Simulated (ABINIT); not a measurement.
SiO2 (P3_221), treated twice.

It takes space group P3_221 (No. 154, trigonal). The conventional cell has a = 4.916 Å, b = 4.916 Å, c = 5.408 Å, α = 90.00°, β = 90.00°, γ = 120.00°. Nearest to Si lie 4 O at 1.61 Å. Nearest to O lie 2 Si at 1.61 Å. Farther neighbours and most contacts between anions are not listed.

```cif
data_structure
_symmetry_space_group_name_H-M 'P 1'
_symmetry_Int_Tables_number 1
_cell_length_a 4.9164
_cell_length_b 4.9164
_cell_length_c 5.4084
_cell_angle_alpha 90.000
_cell_angle_beta 90.000
_cell_angle_gamma 120.000
_cell_volume 113.21
loop_
_atom_site_label
_atom_site_type_symbol
_atom_site_fract_x
_atom_site_fract_y
_atom_site_fract_z
_atom_site_occupancy
Si1 Si 0.46973 0.00000 0.66667 1
Si2 Si 0.00000 0.46973 0.33333 1
Si3 Si 0.53027 0.53027 0.00000 1
O4 O 0.41354 0.26758 0.78558 1
O5 O 0.73242 0.14596 0.45225 1
O6 O 0.85404 0.58646 0.11891 1
O7 O 0.26758 0.41354 0.21442 1
O8 O 0.14596 0.73242 0.54775 1
O9 O 0.58646 0.85404 0.88109 1
```

The cell and positions come from the Crystallography Open Database and are kept as given unless a step says otherwise.

The first (ABINIT, G0W0 on LDA, norm-conserving files, 3×3×2 mesh, 179 bands, screening to 106.1 eV, Godby-Needs plasmon pole) moved the gap on the mesh from 5.79 eV to 8.72 eV.

Q: What gap does the second give (ABINIT, evGW0 on LDA, norm-conserving files, 3×3×2 mesh, 179 bands, screening to 106.1 eV, Godby-Needs plasmon pole, carried to self-consistency)?

9.14 eV, that is +0.42 eV from the first. Updating the levels in G widens the gap a little.

The 3×3×2 mesh is coarse for this cell, which bears on the long-range parts of exchange and screening.

Wall times in the study that this comes from, which may hold more runs than are used here (ABINIT, LDA, SiO2, 9 atoms, cutoff 36 Ha), all on 4 MPI ranks of Arm Neoverse V1, shared host:

| run | k-mesh | bands | screening cutoff | frequencies | runs | wall time |
| --- | --- | --- | --- | --- | --- | --- |
| SCF | 6×6×4 | – | – | – | 1 | 86 s |
| states at fixed density | 3×3×2 | 195 | – | – | 1 | 2.6 min |
| screening | 3×3×2 | 179 | 3.9 Ha | plasmon pole | 1 | 1.9 min |
| G0W0 self-energy | 3×3×2 | 179 | 3.9 Ha | plasmon pole | 1 | 23 s |
| evGW0 self-energy, one cycle | 3×3×2 | 179 | 3.9 Ha | plasmon pole | 3 | 4.6 to 4.8 min each |

Each time is that of one step. Some steps read the files of earlier runs, which need not all be listed here.

[Paths, hosts, dates, memory and timing lines, banners, echoed tables and standing remarks are left out of the program output.]

[Logs are printed without paths, hosts, clocks, repeated set-up lines and the standing remarks that a program may print on its own settings, such as how far it seeks lower states.]

[Runs of the session that timed out or met a known fault of the program may be left out.]

[Hosts, paths, dates, database ids (printed as entryN), source tags and the programs' standing remarks are cut or masked in the printed files.]

[G0W0 gaps are taken among the corrected bands and points alone; a level outside them can change the order at an edge.]

[Where the unnamed code stands beside ABINIT at settings called matched, ABINIT's density can come from a denser mesh and the files from another edition; pairs whose starting gaps differed by over 0.03 eV were left out, so agreement reads better than it is.]
